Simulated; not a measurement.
# IrSI (model structure): convergence and level of theory in optics

Aim: to see which settings the spectrum of IrSI (model structure) depends on, and what each costs. The cell was made here by substitution or stacking, whether or not such a phase is known.

Main program and level: unnamed code; DFT, PBE, plane-wave PAW, default files, scalar-relativistic, independent-particle optical response without local fields.

### 1. The structure

The cell holds 3 atoms: 1 Ir, 1 I and 1 S. Cell: a = 3.680 Å, b = 3.680 Å, c = 29.319 Å, α = 90.0°, β = 90.0°, γ = 120.0°. All Co replaced by Ir in a single layer of CoSI. Vacuum lies along c. The height across the vacuum is the one that the program set for its solve, not the one typed.

### 2. Relaxation

The structure was built or cut out here, so it is relaxed before any spectrum is computed.

This step: DFT, PBE, plane-wave PAW, default files, scalar-relativistic, relaxation.

The input, input.yaml:

```yaml
crystal:
  lattice:
    - [3.67985671, 0.0, 0.0]
    - [-1.841804, 3.18576576, 0.0]
    - [0.0, 0.0, 18.66226539]
  atoms:
    - { symbol: Ir, position: [0.0, 0.0, 0.51584823] }
    - { symbol: I, position: [0.33589816, 0.66410184, 0.42607001] }
    - { symbol: S, position: [0.66656581, 0.33343419, 0.57392999] }
  periodic: [true, true, false]
kpoints:
  mp_grid: { grid: [8, 8, 1] }
scf:
  occupations: { method: fermi_dirac, width: 0.05 }
hamiltonian:
  xc: pbe
  pseudopotentials: { kind: paw }
output:
  forces: true
  stress: true
relax:
  f_tol: 0.02
  max_steps: 50
  cell: {}
```

Started as:

```
$ dft run input.yaml --threads 4 --pin off --max-ram 8192MiB --backend cpu --events-out ev --progress --plain --runs-dir out
```

Numbers of over 12 decimals in the logs are rounded to 6 here.

Log:

```text
[...]
F+E_penalty+E_count = -20350.43674338 eV   max|allowed force component| = 7.955e-4 eV/Å   (the final SCF, on the basis selected at the relaxed cell)
  cell:  # Å, volume = 336.4595 Å³
    - [3.640239, 0.00104323, 0]
    - [-1.821072, 3.151990, 0]
    - [0, 0, 29.318804]
  atoms:
    - { symbol: Ir, position: [0.000825085, -0.000825085, 0.329223] }
    - { symbol: I, position: [0.334138, 0.665862, 0.267968] }
    - { symbol: S, position: [0.667501, 0.332499, 0.367689] }
[key lines of the parts left out:]
SCF converged after 8 iterations
Free energy (F): -20350.436743 eV
Fermi energy:    -4.539001 eV
P = ½ c Tr σ = -0.0083 N/m
```

The job ended after 20 s (4 threads of Intel Xeon Platinum 8488C (Sapphire Rapids), shared host; peak memory 0.75 GiB; 77 s of CPU time).

With the open boundary the program solves in a cell lengthened to 29.3 Å along the normal; volumes below are of that cell.

Step by step:

| step | energy less that of the first step (eV) | largest force component (eV/Å) | volume (Å³) |
| --- | --- | --- | --- |
| 1 | 0.0000 | 0.6859 | 343.71 |
| 2 | -0.0002 | 0.8773 | 338.65 |
| 3 | -0.0296 | 0.0492 | 341.89 |
| 4 | -0.0312 | 0.1174 | 339.94 |
| 5 | -0.0327 | 0.0987 | 337.45 |
| 6 | -0.0332 | 0.0009 | 336.46 |
| 7* | -0.0329 | 0.0008 | 336.46 |

Relaxation steps marked * repeat the geometry before them on a plane-wave basis chosen anew for their cell, so energy and pressure can jump there. Relaxation step 2 was tried and not accepted.

Forces are held to the 2 operations that the run works with; a distortion that breaks them can't arise in this run.

| cell as run | before | after | change |
| --- | --- | --- | --- |
| a (Å) | 3.680 | 3.640 | -1.1 % |
| b (Å) | 3.680 | 3.640 | -1.1 % |
| γ (°) | 120.03 | 120.00 | -0.0 % |

The atoms that moved most (Å, along periodic axes as changes of fractional coordinates times the final cell, across vacuum about the mean position):

| atom | dx | dy | dz | length |
| --- | --- | --- | --- | --- |
| I2 | -0.010 | 0.006 | -0.095 | 0.096 |
| S3 | 0.005 | -0.003 | 0.069 | 0.070 |
| Ir1 | 0.005 | -0.003 | 0.026 | 0.026 |

The relaxed structure:

```xyz
3
Lattice="3.6402 0.0010 0.0000 -1.8211 3.1520 0.0000 0.0000 0.0000 29.3188" Properties=species:S:1:pos:R:3
Ir    0.0045   -0.0026    9.6524
I     0.0038    2.0991    7.8565
S     1.8244    1.0487   10.7802
```

The relaxation ends with a largest force component of 8.0e-4 eV/Å.

### 3. Spectrum

The spectrum is a sum over vertical transitions between filled and empty bands at the fixed density, so many empty bands are needed.

This step: DFT, PBE, plane-wave PAW, default files, scalar-relativistic, independent-particle optical response without local fields.

The input, input.yaml:

```yaml
crystal:
  lattice:
    - [3.6402390401, 0.0010432255, 0.0]
    - [-1.8210718191, 3.1519896553, 0.0]
    - [0.0, 0.0, 29.3188043746]
  atoms:
    - { symbol: Ir, position: [0.000825085, -0.000825085, 0.3292233092] }
    - { symbol: I, position: [0.3341379831, 0.6658620169, 0.2679684679] }
    - { symbol: S, position: [0.6675009019, 0.3324990981, 0.3676893823] }
  periodic: [true, true, false]
kpoints:
  mp_grid: { grid: [8, 8, 1] }
scf:
  occupations: { method: fixed }
hamiltonian:
  xc: pbe
  pseudopotentials: { kind: paw }
output:
  optics:
    e_range: [0, 12]
    de: 0.05
    sigma: 0.1
    nscf_kmesh: { grid: [15, 15, 1] }
    bands: { spectra_wanted_up_to: 12 }
```

Log:

```text
[...]
Crystal: 3 atoms, lattice volume = 336.460 Å³
Basis set: ecut = 420 eV, 6493 PW (Γ)
Bands: 24, of which v1, the nominal top of the filled ones, is band 20 counted from 1 (19 counted from 0)
[...]
k-points: 21 of 64 (time reversal used)
[...]
SCF 1 converged in 14 iterations: F = -20350.436768 eV  dr2 = 1.88e-12
[...]
SCF converged after 14 iterations
Free energy (F): -20350.436768 eV
[...]
Fermi energy:    -4.906733 eV
[...]
(head of the table of spectra)
# eps_inf(xx yy zz) = 4.692371 4.692465 2.636690
# eps_inf_bands = all
# eps_inf_summed_bands(xx yy zz) = 4.657556 4.657649 2.600802
# eps_inf_completed(xx yy zz) = 4.692371 4.692465 2.636690
# k_sum = mesh_cells
# eps2_relative_error = 0.0011
# eps_inf_relative_error = 0.0039
# f_sum_n_eff(xx yy zz) = 22.594563 22.594275 22.453408 of n_electrons = 40.000000
# f_sum_n_eff_momentum_only(xx yy zz) = 19.031564 19.031513 18.932440
# n_bands = 64
# n_bands_set_by = photon_energy
# valid_up_to_ev = 17.782768
# evaluated_top_ev = 112.500000
# all_electron_strengths = true
# band_completion = completed
# lanczos_steps = 9
# wanted_up_to_ev = 12.000000
# change_inside_cells = 0.0006 (estimated)
```

Run time: 63 s. Hardware: 4 threads; peak memory 1.9 GiB; 4.1 min of CPU time.

Numbers from this step:

* static polarisability along x: 8.615 Å
* onset (0.5 % absorbance, or the direct gap if higher): 1.323 eV
* strongest absorbance peak: 4.187 eV
* peak absorbance: 17.20 %
* least direct gap on the mesh: 1.323 eV
* bands summed: 64
* spectra valid up to: 17.78 eV
* program's estimate of the k-sum error in Im epsilon: 0.11 %
* electrons in the f-sum: 22.59

The absorbance of the free sheet, E ∥ x or y has structure finer than the step of the table below, so its rows give means over 0.25 eV, whole bins alone (the curve runs from 0 to 12 eV). Peaks (eV: height): 1.550: 16.6, 2.200: 15.1, 2.850: 16.1, 4.200: 17.1, 4.500: 16.5, 9.850: 14.8, 11.300: 14.4.

The absorbance of the free sheet, E ∥ x or y by photon energy; means over each step:

| photon energy (eV) | absorbance of the free sheet, E ∥ x or y (%) |
| --- | --- |
| 0.75 | 0 |
| 1.00 | 0.00247 |
| 1.25 | 1.57 |
| 1.50 | 13.0 |
| 1.75 | 10.1 |
| 2.00 | 11.3 |
| 2.25 | 14.4 |
| 2.50 | 9.84 |
| 2.75 | 13.6 |
| 3.00 | 9.23 |
| 3.25 | 7.91 |
| 3.50 | 5.29 |
| 3.75 | 0.635 |
| 4.00 | 5.20 |
| 4.25 | 14.7 |
| 4.50 | 15.3 |
| 4.75 | 12.2 |
| 5.00 | 8.97 |
| 5.25 | 9.67 |
| 5.50 | 12.3 |
| 5.75 | 9.76 |
| 6.00 | 8.77 |
| 6.25 | 11.4 |
| 6.50 | 13.7 |
| 6.75 | 13.0 |
| 7.00 | 11.1 |
| 7.25 | 10.2 |
| 7.50 | 10.1 |
| 7.75 | 10.0 |
| 8.00 | 9.72 |
| 8.25 | 10.1 |
| 8.50 | 10.3 |
| 8.75 | 11.2 |
| 9.00 | 10.9 |
| 9.25 | 11.0 |
| 9.50 | 10.8 |
| 9.75 | 13.6 |
| 10.00 | 13.3 |
| 10.25 | 13.3 |
| 10.50 | 14.3 |
| 10.75 | 12.0 |
| 11.00 | 10.9 |
| 11.25 | 13.7 |
| 11.50 | 11.6 |
| 11.75 | 10.9 |

### 4. Spin-orbit coupling

Spin-orbit coupling splits p, d and f bands, most on heavy atoms, and doubles the states to solve for.

This step: DFT, PBE, plane-wave PAW, default files, with spin-orbit coupling, independent-particle optical response without local fields.

input.yaml: that of step 3 with these lines changed.

```diff
@@ -16,3 +16,6 @@
   xc: pbe
-  pseudopotentials: { kind: paw }
+  pseudopotentials: { kind: paw_fr }
+magnetization:
+  noncollinear: true
+  spin_orbit: true
 output:
```

Log:

```text
[...]
Crystal: 3 atoms, lattice volume = 336.460 Å³
Basis set: ecut = 420 eV, 6493 PW (Γ)
Bands: 48, of which v1, the nominal top of the filled ones, is band 40 counted from 1 (39 counted from 0)
[...]
k-points: 21 of 64 (time reversal used)
[...]
SCF 1 converged in 15 iterations: F = -20385.314519 eV  dr2 = 2.58e-12
[...]
SCF converged after 15 iterations
Magnetization: |M| = 0.0000 μB,  M = (+0.0000, +0.0000, +0.0000) μB
[...]
Free energy (F): -20385.314519 eV
[...]
Fermi energy:    -4.693798 eV
[...]
(head of the table of spectra)
# eps_inf(xx yy zz) = 5.081789 5.081906 2.625859
# eps_inf_bands = all
# eps_inf_summed_bands(xx yy zz) = 5.047082 5.047199 2.590105
# eps_inf_completed(xx yy zz) = 5.081789 5.081906 2.625859
# k_sum = mesh_cells
# eps2_relative_error = 0.0008
# eps_inf_relative_error = 0.0039
# f_sum_n_eff(xx yy zz) = 22.594183 22.593924 22.457294 of n_electrons = 40.000000
# f_sum_n_eff_momentum_only(xx yy zz) = 19.068594 19.068565 18.960934
# n_bands = 128
# n_bands_set_by = photon_energy
# valid_up_to_ev = 17.578070
# evaluated_top_ev = 112.400000
# all_electron_strengths = true
# band_completion = completed
# lanczos_steps = 8
# wanted_up_to_ev = 12.000000
# change_inside_cells = 0.0006 (estimated)
```

Elapsed: 7.4 min, on 4 threads; peak memory 5.7 GiB; 27 min of CPU time.

Read-outs, printed or worked out from the files:

| Property | Result |
| --- | --- |
| static polarisability along x | 9.523 Å |
| onset (0.5 % absorbance, or the direct gap if higher) | 0.9547 eV |
| strongest absorbance peak | 6.722 eV |
| peak absorbance | 14.72 % |
| least direct gap on the mesh | 0.9547 eV |
| bands summed | 128 |
| spectra valid up to | 17.58 eV |
| program's estimate of the k-sum error in Im epsilon | 0.08 % |

The absorbance of the free sheet has structure finer than the step of the table below, so its rows give means over 0.5 eV, whole bins alone (the curve runs from 0 to 12 eV). Peaks (eV: height): base run 1.55: 16.6, 2.20: 15.1, 2.85: 16.1, 4.20: 17.1, 4.50: 16.5, 9.85: 14.8, 11.30: 14.4; spin-orbit coupling 2.85: 13.8, 4.55: 13.8, 5.30: 11.6, 6.70: 14.7, 10.45: 13.9, 11.30: 12.7.

The runs together. Table of absorbance of the free sheet by photon energy; means over each step:

| photon energy (eV) | base run (%) | spin-orbit coupling (%) |
| --- | --- | --- |
| 0.5 | 0 | 3.0e-4 |
| 1.0 | 0.0629 | 4.04 |
| 1.5 | 9.99 | 7.69 |
| 2.0 | 11.7 | 9.76 |
| 2.5 | 11.4 | 10.4 |
| 3.0 | 10.0 | 11.1 |
| 3.5 | 5.23 | 5.67 |
| 4.0 | 6.67 | 8.21 |
| 4.5 | 14.3 | 12.9 |
| 5.0 | 9.40 | 10.2 |
| 5.5 | 11.2 | 10.0 |
| 6.0 | 9.57 | 11.4 |
| 6.5 | 13.2 | 12.5 |
| 7.0 | 11.3 | 11.6 |
| 7.5 | 10.1 | 10.3 |
| 8.0 | 9.75 | 10.5 |
| 8.5 | 10.5 | 10.2 |
| 9.0 | 11.1 | 11.1 |
| 9.5 | 11.4 | 11.6 |
| 10.0 | 13.5 | 13.1 |
| 10.5 | 13.8 | 13.3 |
| 11.0 | 11.6 | 11.4 |
| 11.5 | 12.0 | 11.4 |

The static polarisability goes from 8.61 to 9.52 Å, the least direct gap goes from 1.32 to 0.955 eV, the onset goes from 1.32 to 0.955 eV and the strongest peak, at 4.19 eV before, now lies at 6.72 eV (another peak of like height takes the lead), at 7.0 times the base run's time.

### 5. Functional LDA

Another local or semilocal functional on the same cell shows how much of the result is the choice of functional.

This step: DFT, LDA, plane-wave PAW, default files, scalar-relativistic, independent-particle optical response without local fields.

input.yaml: that of step 4 with these lines changed.

```diff
@@ -15,7 +15,4 @@
 hamiltonian:
-  xc: pbe
-  pseudopotentials: { kind: paw_fr }
-magnetization:
-  noncollinear: true
-  spin_orbit: true
+  xc: lda
+  pseudopotentials: { kind: paw }
 output:
```

Log:

```text
[...]
Crystal: 3 atoms, lattice volume = 336.460 Å³
Basis set: ecut = 420 eV, 6493 PW (Γ)
Bands: 24, of which v1, the nominal top of the filled ones, is band 20 counted from 1 (19 counted from 0)
[...]
k-points: 21 of 64 (time reversal used)
[...]
SCF 1 converged in 13 iterations: F = -19888.833307 eV  dr2 = 3.07e-12
[...]
SCF converged after 13 iterations
Free energy (F): -19888.833307 eV
[...]
Fermi energy:    -5.131385 eV
[...]
(head of the table of spectra)
# eps_inf(xx yy zz) = 4.991498 4.991596 2.676924
# eps_inf_bands = all
# eps_inf_summed_bands(xx yy zz) = 4.956186 4.956284 2.640609
# eps_inf_completed(xx yy zz) = 4.991498 4.991596 2.676924
# k_sum = mesh_cells
# eps2_relative_error = 0.0011
# eps_inf_relative_error = 0.0039
# f_sum_n_eff(xx yy zz) = 22.524237 22.524056 22.399133 of n_electrons = 40.000000
# f_sum_n_eff_momentum_only(xx yy zz) = 19.048854 19.048420 18.957160
# n_bands = 63
# n_bands_set_by = photon_energy
# valid_up_to_ev = 17.685749
# evaluated_top_ev = 112.650000
# all_electron_strengths = true
# band_completion = completed
# lanczos_steps = 9
# wanted_up_to_ev = 12.000000
# change_inside_cells = 0.0007 (estimated)
```

It took 62 s on 4 threads; peak memory 1.9 GiB.

Numbers from this step:

| Quantity | Value |
| --- | --- |
| static polarisability along x | 9.313 Å |
| onset (0.5 % absorbance, or the direct gap if higher) | 1.284 eV |
| strongest absorbance peak | 1.470 eV |
| peak absorbance | 17.19 % |
| least direct gap on the mesh | 1.284 eV |
| bands summed | 63 |
| spectra valid up to | 17.69 eV |
| program's estimate of the k-sum error in Im epsilon | 0.11 % |
| electrons in the f-sum | 22.52 |

The absorbance of the free sheet has structure finer than the step of the table below, so its rows give means over 0.5 eV, whole bins alone (the curve runs from 0 to 12 eV). Peaks (eV: height): base run 1.55: 16.6, 2.20: 15.1, 2.85: 16.1, 4.20: 17.1, 4.50: 16.5, 9.85: 14.8, 11.30: 14.4; functional LDA 1.45: 16.9, 2.15: 15.9, 2.80: 16.1, 4.10: 16.7, 4.45: 16.6, 6.50: 14.4, 9.85: 14.4.

The runs together. The absorbance of the free sheet by photon energy; means over each step:

| photon energy (eV) | base run (%) | functional LDA (%) |
| --- | --- | --- |
| 0.5 | 0 | 0 |
| 1.0 | 0.0629 | 0.238 |
| 1.5 | 9.99 | 11.4 |
| 2.0 | 11.7 | 12.7 |
| 2.5 | 11.4 | 11.6 |
| 3.0 | 10.0 | 9.32 |
| 3.5 | 5.23 | 4.42 |
| 4.0 | 6.67 | 8.34 |
| 4.5 | 14.3 | 14.2 |
| 5.0 | 9.40 | 9.32 |
| 5.5 | 11.2 | 11.1 |
| 6.0 | 9.57 | 9.99 |
| 6.5 | 13.2 | 13.4 |
| 7.0 | 11.3 | 11.3 |
| 7.5 | 10.1 | 9.56 |
| 8.0 | 9.75 | 9.86 |
| 8.5 | 10.5 | 10.6 |
| 9.0 | 11.1 | 11.0 |
| 9.5 | 11.4 | 11.1 |
| 10.0 | 13.5 | 13.6 |
| 10.5 | 13.8 | 13.4 |
| 11.0 | 11.6 | 11.3 |
| 11.5 | 12.0 | 12.0 |

The static polarisability goes from 8.61 to 9.31 Å, the least direct gap goes from 1.32 to 1.28 eV, the onset goes from 1.32 to 1.28 eV and the strongest peak, at 4.19 eV before, now lies at 1.47 eV (another peak of like height takes the lead), at about the same cost.

### 6. A changed input

In this try the input is made faulty on purpose, to show what that does.

This step: DFT, PBE, plane-wave PAW, default files, scalar-relativistic, independent-particle optical response without local fields.

input.yaml: that of step 5 with these lines changed.

```diff
@@ -14,4 +14,5 @@
   occupations: { method: fixed }
+  max_iter: 60
 hamiltonian:
-  xc: lda
+  xc: pbe
   pseudopotentials: { kind: paw }
@@ -21,3 +22,3 @@
     de: 0.05
-    sigma: 0.1
+    sigma: "0.1 ev"
     nscf_kmesh: { grid: [15, 15, 1] }
```

Log:

```text
Error: YAML parse error: error: line 23 column 12: unknown unit factor `ev` — a unit is read by its exact case: `eV` is a unit here, `ev` is not
  --> <input>:23:12
   |
21 |     e_range: [0, 12]
22 |     de: 0.05
23 |     sigma: "0.1 ev"
   |            ^ unknown unit factor `ev` — a unit is read by its exact case: `eV` is a unit here, `ev` is not
24 |     nscf_kmesh: { grid: [15, 15, 1] }
25 |     bands: { spectra_wanted_up_to: 12 }
   |
```

Run time: 0.02 s. Hardware: 4 threads; peak memory 0.032 GiB.

The run ended with an error.

The program's message: “Error: YAML parse error: error: line 23 column 12: unknown unit factor `ev` — a unit is read by its exact case: `eV` is a unit here, `ev` is not”

The change that led to it: output.optics.sigma = "0.1 ev".

The base run's input doesn't have this fault.

### 7. Coarser mesh, 9×9×1

The spectrum is a sum over the zone, so the mesh is the first thing to converge.

input.yaml: that of step 6 with these lines changed.

```diff
@@ -14,3 +14,2 @@
   occupations: { method: fixed }
-  max_iter: 60
 hamiltonian:
@@ -22,4 +21,4 @@
     de: 0.05
-    sigma: "0.1 ev"
-    nscf_kmesh: { grid: [15, 15, 1] }
+    sigma: 0.1
+    nscf_kmesh: { grid: [9, 9, 1] }
     bands: { spectra_wanted_up_to: 12 }
```

Log:

```text
[...]
Crystal: 3 atoms, lattice volume = 336.460 Å³
Basis set: ecut = 420 eV, 6493 PW (Γ)
Bands: 24, of which v1, the nominal top of the filled ones, is band 20 counted from 1 (19 counted from 0)
[...]
k-points: 21 of 64 (time reversal used)
[...]
SCF 1 converged in 14 iterations: F = -20350.436768 eV  dr2 = 1.88e-12
[...]
SCF converged after 14 iterations
Free energy (F): -20350.436768 eV
[...]
Fermi energy:    -4.906733 eV
[...]
(head of the table of spectra)
# eps_inf(xx yy zz) = 4.692754 4.692951 2.637038
# eps_inf_bands = all
# eps_inf_summed_bands(xx yy zz) = 4.657977 4.658174 2.601111
# eps_inf_completed(xx yy zz) = 4.692754 4.692951 2.637038
# k_sum = mesh_cells
# eps2_relative_error = 0.0010
# eps_inf_relative_error = 0.0039
# f_sum_n_eff(xx yy zz) = 22.602242 22.602076 22.459599 of n_electrons = 40.000000
# f_sum_n_eff_momentum_only(xx yy zz) = 19.032408 19.030331 18.934957
# n_bands = 64
# n_bands_set_by = photon_energy
# valid_up_to_ev = 17.779227
# evaluated_top_ev = 112.600000
# all_electron_strengths = true
# band_completion = completed
# lanczos_steps = 9
# wanted_up_to_ev = 12.000000
# change_inside_cells = 0.0010 (estimated)
```

Elapsed: 33 s, on 4 threads; peak memory 1.4 GiB; 2.1 min of CPU time.

This step gave:

- static polarisability along x: 8.616 Å
- onset (0.5 % absorbance, or the direct gap if higher): 1.323 eV
- strongest absorbance peak: 4.187 eV
- peak absorbance: 17.21 %
- least direct gap on the mesh: 1.323 eV
- bands summed: 64
- spectra valid up to: 17.78 eV
- program's estimate of the k-sum error in Im epsilon: 0.1 %
- electrons in the f-sum: 22.60

(Part 1 of 2 ends here.)

[Logs are printed without paths, hosts, clocks, repeated set-up lines and the standing remarks that a program may print on its own settings, such as how far it seeks lower states.]

[Hosts, paths, dates, database ids (printed as entryN), source tags and the programs' standing remarks are cut or masked in the printed files.]
